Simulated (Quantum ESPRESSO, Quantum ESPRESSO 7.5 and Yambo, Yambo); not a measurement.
**Quasiparticle gap of CuCl (Nantokite) in Yambo**

Wanted: ground state, empty states, screening and self-energy for CuCl (Nantokite).

Calculated with Quantum ESPRESSO 7.5 and Yambo 5.3.0; PBE and many-body steps on it, plane waves.

Most raw output is cut from this account.

The database entry behind the starting cell differs from later determinations by our own check (0.1 to 0.3 % short, probably kX units), so it need not match the best structure at ambient conditions.

In doubt: a PseudoDojo file used here is known to give poor structures and forces, which bears on pressures, cells, forces and phonons.

### 1. The structure

It takes space group F-43m (No. 216, cubic). Conventional cell: a = 5.406 Å, b = 5.406 Å, c = 5.406 Å, α = 90.00°, β = 90.00°, γ = 90.00°. Nearest to Cu lie 4 Cl at 2.34 Å. Nearest to Cl lie 4 Cu at 2.34 Å. Farther neighbours and most contacts between anions are not listed.

Structure file:

```cif
data_structure
_symmetry_space_group_name_H-M 'F-43m'
_symmetry_Int_Tables_number 216
_cell_length_a 5.4057
_cell_length_b 5.4057
_cell_length_c 5.4057
_cell_angle_alpha 90.000
_cell_angle_beta 90.000
_cell_angle_gamma 90.000
_cell_volume 157.96
loop_
_atom_site_label
_atom_site_type_symbol
_atom_site_symmetry_multiplicity
_atom_site_Wyckoff_symbol
_atom_site_fract_x
_atom_site_fract_y
_atom_site_fract_z
_atom_site_occupancy
Cu1 Cu 4 a 0.00000 0.00000 0.00000 1
Cl1 Cl 4 d 0.25000 0.25000 0.75000 1
```

The cell and positions come from the Crystallography Open Database and are kept as given unless a step says otherwise.

### 2. Ground state

This step: Quantum ESPRESSO 7.5; DFT, PBE, plane waves, norm-conserving pseudopotentials.

The ground-state density comes first.

Input file pw.in:

```
&control
  calculation = 'scf'
  prefix = 'x'
  outdir = 'o'
  pseudo_dir = 'pseudo'
/
&system
  ibrav = 0
  nat = 2
  ntyp = 2
  ecutwfc = 84.0
  nbnd = 18
  force_symmorphic = .true.
/
&electrons
  conv_thr = 1e-10
  electron_maxstep = 80
  mixing_beta = 0.5
/
ATOMIC_SPECIES
  Cu 63.546 Cu.upf
  Cl 35.45 Cl.upf
CELL_PARAMETERS angstrom
  -0.0000000000 2.7028500000 2.7028500000
  2.7028500000 -0.0000000000 2.7028500000
  2.7028500000 2.7028500000 -0.0000000000
ATOMIC_POSITIONS crystal
  Cu 0.0000000000 0.0000000000 0.0000000000
  Cl 0.2500000000 0.2500000000 0.2500000000
K_POINTS automatic
  6 6 6 0 0 0
```

The run is started by

```bash
OMP_NUM_THREADS=1 mpirun -n 4 pw.x -nk 4 -in pw.in > pw.out
```

Run time: 7.8 s. Hardware: 4 MPI ranks of Arm Neoverse V1, shared host; peak memory 0.25 GiB; 31 s of CPU time.

Numbers from this step:

| Property | Result |
| --- | --- |
| total energy | -5606.5114 eV |
| gap | 0.5332 eV |
| k of the valence top | 0, 0, 0 |
| k of the conduction bottom | 0, 0, 0 |
| least direct gap | 0.5332 eV |

The gap is direct, at Γ.

### 3. Bands along the symmetry lines

The cheap functional maps the bands first; the places of the edges decide which points the dearer methods must see.

Input file pw.in:

```
&control
  calculation = 'bands'
  prefix = 'x'
  outdir = 'o'
  pseudo_dir = 'pseudo'
/
&system
  ibrav = 0
  nat = 2
  ntyp = 2
  ecutwfc = 84.0
  nbnd = 19
  force_symmorphic = .true.
/
&electrons
  conv_thr = 1e-9
  electron_maxstep = 80
  diago_full_acc = .true.
  diago_thr_init = 5e-6
/
ATOMIC_SPECIES
  Cu 63.546 Cu.upf
  Cl 35.45 Cl.upf
CELL_PARAMETERS angstrom
  -0.0000000000 2.7028500000 2.7028500000
  2.7028500000 -0.0000000000 2.7028500000
  2.7028500000 2.7028500000 -0.0000000000
ATOMIC_POSITIONS crystal
  Cu 0.0000000000 0.0000000000 0.0000000000
  Cl 0.2500000000 0.2500000000 0.2500000000
K_POINTS crystal
  50
  0.00000000 0.00000000 0.00000000 1
  -0.06250000 -0.06250000 0.00000000 1
  -0.12500000 -0.12500000 0.00000000 1
  -0.18750000 -0.18750000 0.00000000 1
  -0.25000000 -0.25000000 0.00000000 1
  -0.31250000 -0.31250000 0.00000000 1
  -0.37500000 -0.37500000 0.00000000 1
  -0.43750000 -0.43750000 0.00000000 1
  -0.50000000 -0.50000000 0.00000000 1
  -0.48437500 -0.48437500 0.03125000 1
  -0.46875000 -0.46875000 0.06250000 1
  -0.45312500 -0.45312500 0.09375000 1
  -0.43750000 -0.43750000 0.12500000 1
  -0.42187500 -0.42187500 0.15625000 1
  -0.40625000 -0.40625000 0.18750000 1
  -0.39062500 -0.39062500 0.21875000 1
  -0.37500000 -0.37500000 0.25000000 1
  -0.37500000 0.00000000 0.37500000 1
  -0.32812500 0.00000000 0.32812500 1
  -0.28125000 0.00000000 0.28125000 1
  -0.23437500 0.00000000 0.23437500 1
  -0.18750000 0.00000000 0.18750000 1
  -0.14062500 0.00000000 0.14062500 1
  -0.09375000 0.00000000 0.09375000 1
  -0.04687500 0.00000000 0.04687500 1
  0.00000000 0.00000000 0.00000000 1
  0.00000000 0.00000000 0.06250000 1
  0.00000000 0.00000000 0.12500000 1
  0.00000000 0.00000000 0.18750000 1
  0.00000000 0.00000000 0.25000000 1
  0.00000000 0.00000000 0.31250000 1
  0.00000000 0.00000000 0.37500000 1
  0.00000000 0.00000000 0.43750000 1
  -0.00000000 -0.00000000 0.50000000 1
  -0.06250000 -0.03125000 0.46875000 1
  -0.12500000 -0.06250000 0.43750000 1
  -0.18750000 -0.09375000 0.40625000 1
  -0.25000000 -0.12500000 0.37500000 1
  -0.31250000 -0.15625000 0.34375000 1
  -0.37500000 -0.18750000 0.31250000 1
  -0.43750000 -0.21875000 0.28125000 1
  -0.50000000 -0.25000000 0.25000000 1
  -0.50000000 -0.28125000 0.21875000 1
  -0.50000000 -0.31250000 0.18750000 1
  -0.50000000 -0.34375000 0.15625000 1
  -0.50000000 -0.37500000 0.12500000 1
  -0.50000000 -0.40625000 0.09375000 1
  -0.50000000 -0.43750000 0.06250000 1
  -0.50000000 -0.46875000 0.03125000 1
  -0.50000000 -0.50000000 0.00000000 1
```

The job ended after 6.1 s (4 MPI ranks; peak memory 0.22 GiB; 24 s of CPU time).

Numbers from this step:

- gap: 0.5333 eV
- k of the valence top: 0, 0, 0
- k of the conduction bottom: 0, 0, 0
- least direct gap: 0.5333 eV

The gap is 0.533 eV, as in the run before at this level.

Electronic bands along the path, in eV, zero at the top of the highest filled band:

```tsv
point	band 10	band 11	band 12	band 13	band 14	band 15	band 16	band 17
Γ	-1.50	0.00	0.00	0.00	0.53	6.64	6.64	6.64
halfway	-1.40	-0.64	-0.60	-0.60	2.81	4.95	8.15	8.15
X	-1.39	-1.31	-1.11	-1.11	3.42	4.44	8.76	10.96
halfway	-1.42	-1.35	-1.04	-1.04	3.70	4.63	8.52	10.18
U	-1.42	-1.34	-1.03	-0.88	4.19	5.09	8.04	9.13
jump to K	-1.42	-1.34	-1.03	-0.88	4.19	5.09	8.04	9.13
halfway	-1.44	-0.92	-0.73	-0.26	2.99	5.91	6.68	7.45
Γ	-1.50	0.00	0.00	0.00	0.53	6.64	6.64	6.64
halfway	-1.50	-0.84	-0.26	-0.26	2.19	6.00	7.14	7.14
L	-1.42	-1.37	-0.57	-0.57	2.88	6.80	7.08	7.08
halfway	-1.47	-1.32	-0.90	-0.69	4.13	5.57	6.98	8.22
W	-1.59	-1.32	-1.12	-0.79	5.03	5.20	7.39	7.77
halfway	-1.52	-1.32	-1.11	-0.91	4.04	4.77	8.30	9.07
X	-1.39	-1.31	-1.11	-1.11	3.42	4.44	8.76	10.96
```

### 4. Empty states on the mesh, 6×6×6 mesh, 177 bands

The sums over transitions need many empty states on a uniform mesh; this step solves for them.

Input file pw.in:

```
&control
  calculation = 'nscf'
  prefix = 'x'
  outdir = 'o'
  pseudo_dir = 'pseudo'
/
&system
  ibrav = 0
  nat = 2
  ntyp = 2
  ecutwfc = 84.0
  nbnd = 177
  force_symmorphic = .true.
/
&electrons
  conv_thr = 1e-9
  electron_maxstep = 80
  diago_full_acc = .true.
  diago_thr_init = 5e-6
/
ATOMIC_SPECIES
  Cu 63.546 Cu.upf
  Cl 35.45 Cl.upf
CELL_PARAMETERS angstrom
  -0.0000000000 2.7028500000 2.7028500000
  2.7028500000 -0.0000000000 2.7028500000
  2.7028500000 2.7028500000 -0.0000000000
ATOMIC_POSITIONS crystal
  Cu 0.0000000000 0.0000000000 0.0000000000
  Cl 0.2500000000 0.2500000000 0.2500000000
K_POINTS automatic
  6 6 6 0 0 0
```

It took 29 s on 4 MPI ranks; peak memory 0.41 GiB; 1.9 min of CPU time.

Numbers from this step:

* gap: 0.5333 eV
* k of the valence top: 0, 0, 0
* k of the conduction bottom: 0, 0, 0
* least direct gap: 0.5333 eV
* k points computed: 16
* lowest point of the top converged band, above the valence top: 137.3108 eV

On this mesh the gap is 0.533 eV.

### 5. Conversion and set-up

This step: Yambo 5.3.0; conversion and set-up on PBE, plane waves, norm-conserving pseudopotentials.

The states are converted to the many-body program's format and the q mesh is built.

The run is started by

```bash
(cd o/x.save; p2y > p2y.log; mv SAVE ../..); yambo > setup.log
```

### 6. Screening and self-energy, 6×6×6 mesh, 177 bands, screening to 210.9 eV

G0W0 replaces the xc potential by the self-energy, built once from these orbitals. Only a window of levels is corrected, while the sums run over the empty bands that the input names.

This step: G0W0 on PBE, plane waves, norm-conserving pseudopotentials.

Input file gw1.in:

```
HF_and_locXC
gw0
dyson
ppa
em1d
rim_cut
RandQpts= 1000000
RandGvec= 1 RL
EXXRLvcs= 84 Ry
VXCRLvcs= 336 Ry
Chimod= "HARTREE"
% BndsRnXp
 1 | 177 |
%
NGsBlkXp= 15.5 Ry
% LongDrXp
 1 | 1 | 1 |
%
% GbndRnge
 1 | 177 |
%
DysSolver= "n"
ExtendOut
PPAPntXp= 27.21138 eV
% QPkrange
 1 | 1 | 12 | 15 |
%
```

The run is started by

```bash
OMP_NUM_THREADS=1 mpirun -n 4 yambo -F gw1.in -J gw1 -C gw1 > gw1.log
```

This step gave:

- G0W0 gap on the points computed: 1.239 eV
- starting gap on the mesh: 0.5333 eV
- k of the valence top: 0, 0, 0
- k of the conduction bottom: 0, 0, 0
- least direct G0W0 gap on the computed points: 1.239 eV
- Z at the valence top: 0.7482
- Z at the conduction bottom: 0.8211

The gap on the mesh goes from 0.53 eV to 1.24 eV, a correction of +0.71 eV.

Limits: finite bands, cutoff and mesh; d shell near the gap, gap tends to lie low; coarse k mesh. v1 is the top filled band, c1 the lowest empty one. The levels before and after the correction (eV, zero at the valence-band top of each column):

```tsv
	conduction bottom	valence top
Kohn-Sham	0.53	0.00
G0W0	1.24	0.00
```

```tsv
	level	energy (eV)
Kohn-Sham	Γ v2-v1	0.000
Kohn-Sham	Γ c1	0.533
Kohn-Sham	Γ c2	6.641
G0W0	Γ v2-v1	0.000
G0W0	Γ c1	1.239
G0W0	Γ c2	7.777
```

### 7. Where the time went

Times are wall times on the hardware named with each run, good to a factor of about two.

```tsv
step	time	memory (GiB)
ground state	7.8 s	0.25
bands along the symmetry lines	6.1 s	0.22
empty states on the mesh	29 s	0.41
```

### 8. Results

| Quantity | Value |
| --- | --- |
| PBE gap | 0.53 eV, direct |
| G0W0 gap on the mesh | 1.24 eV |
| GW settings | 6×6×6 mesh, 177 bands, screening to 210.9 eV, Godby-Needs plasmon pole |
| known limits | not at the basis limit; d shell near the gap, gap tends to lie low; coarse k mesh |

In words: G0W0 moves the gap on the mesh from 0.53 eV to 1.24 eV (+0.71 eV), with Z of 0.75 and 0.82 at the edges. Only 1 of the mesh's irreducible points was corrected, so a valley elsewhere could overtake. The dearest step here is «screening and self-energy». Bands and cutoff are finite, so the gap is not at the basis limit. The miss can reach some tenths of an eV and take either sign; the mesh is an error of its own. In the G0W0 run levels were corrected at 1 k point alone, so a gap called «on the mesh» is the least over those, and an edge elsewhere would be missed. The 6×6×6 mesh is coarse for this cell, which bears on the long-range parts of exchange and screening. A d shell, filled or nearly so, lies near the gap. One-shot GW converges very slowly in bands there, not always from below, and on a semilocal start the gap tends to come out low; starts rich in exact exchange can overshoot instead.

[Paths, hosts, dates, memory and timing lines, banners, echoed tables and standing remarks are left out of the program output.]

[Logs are printed without paths, hosts, clocks, repeated set-up lines and the standing remarks that a program may print on its own settings, such as how far it seeks lower states.]

[Runs of the session that timed out or met a known fault of the program may be left out.]

[Hosts, paths, dates, database ids (printed as entryN), source tags and the programs' standing remarks are cut or masked in the printed files.]
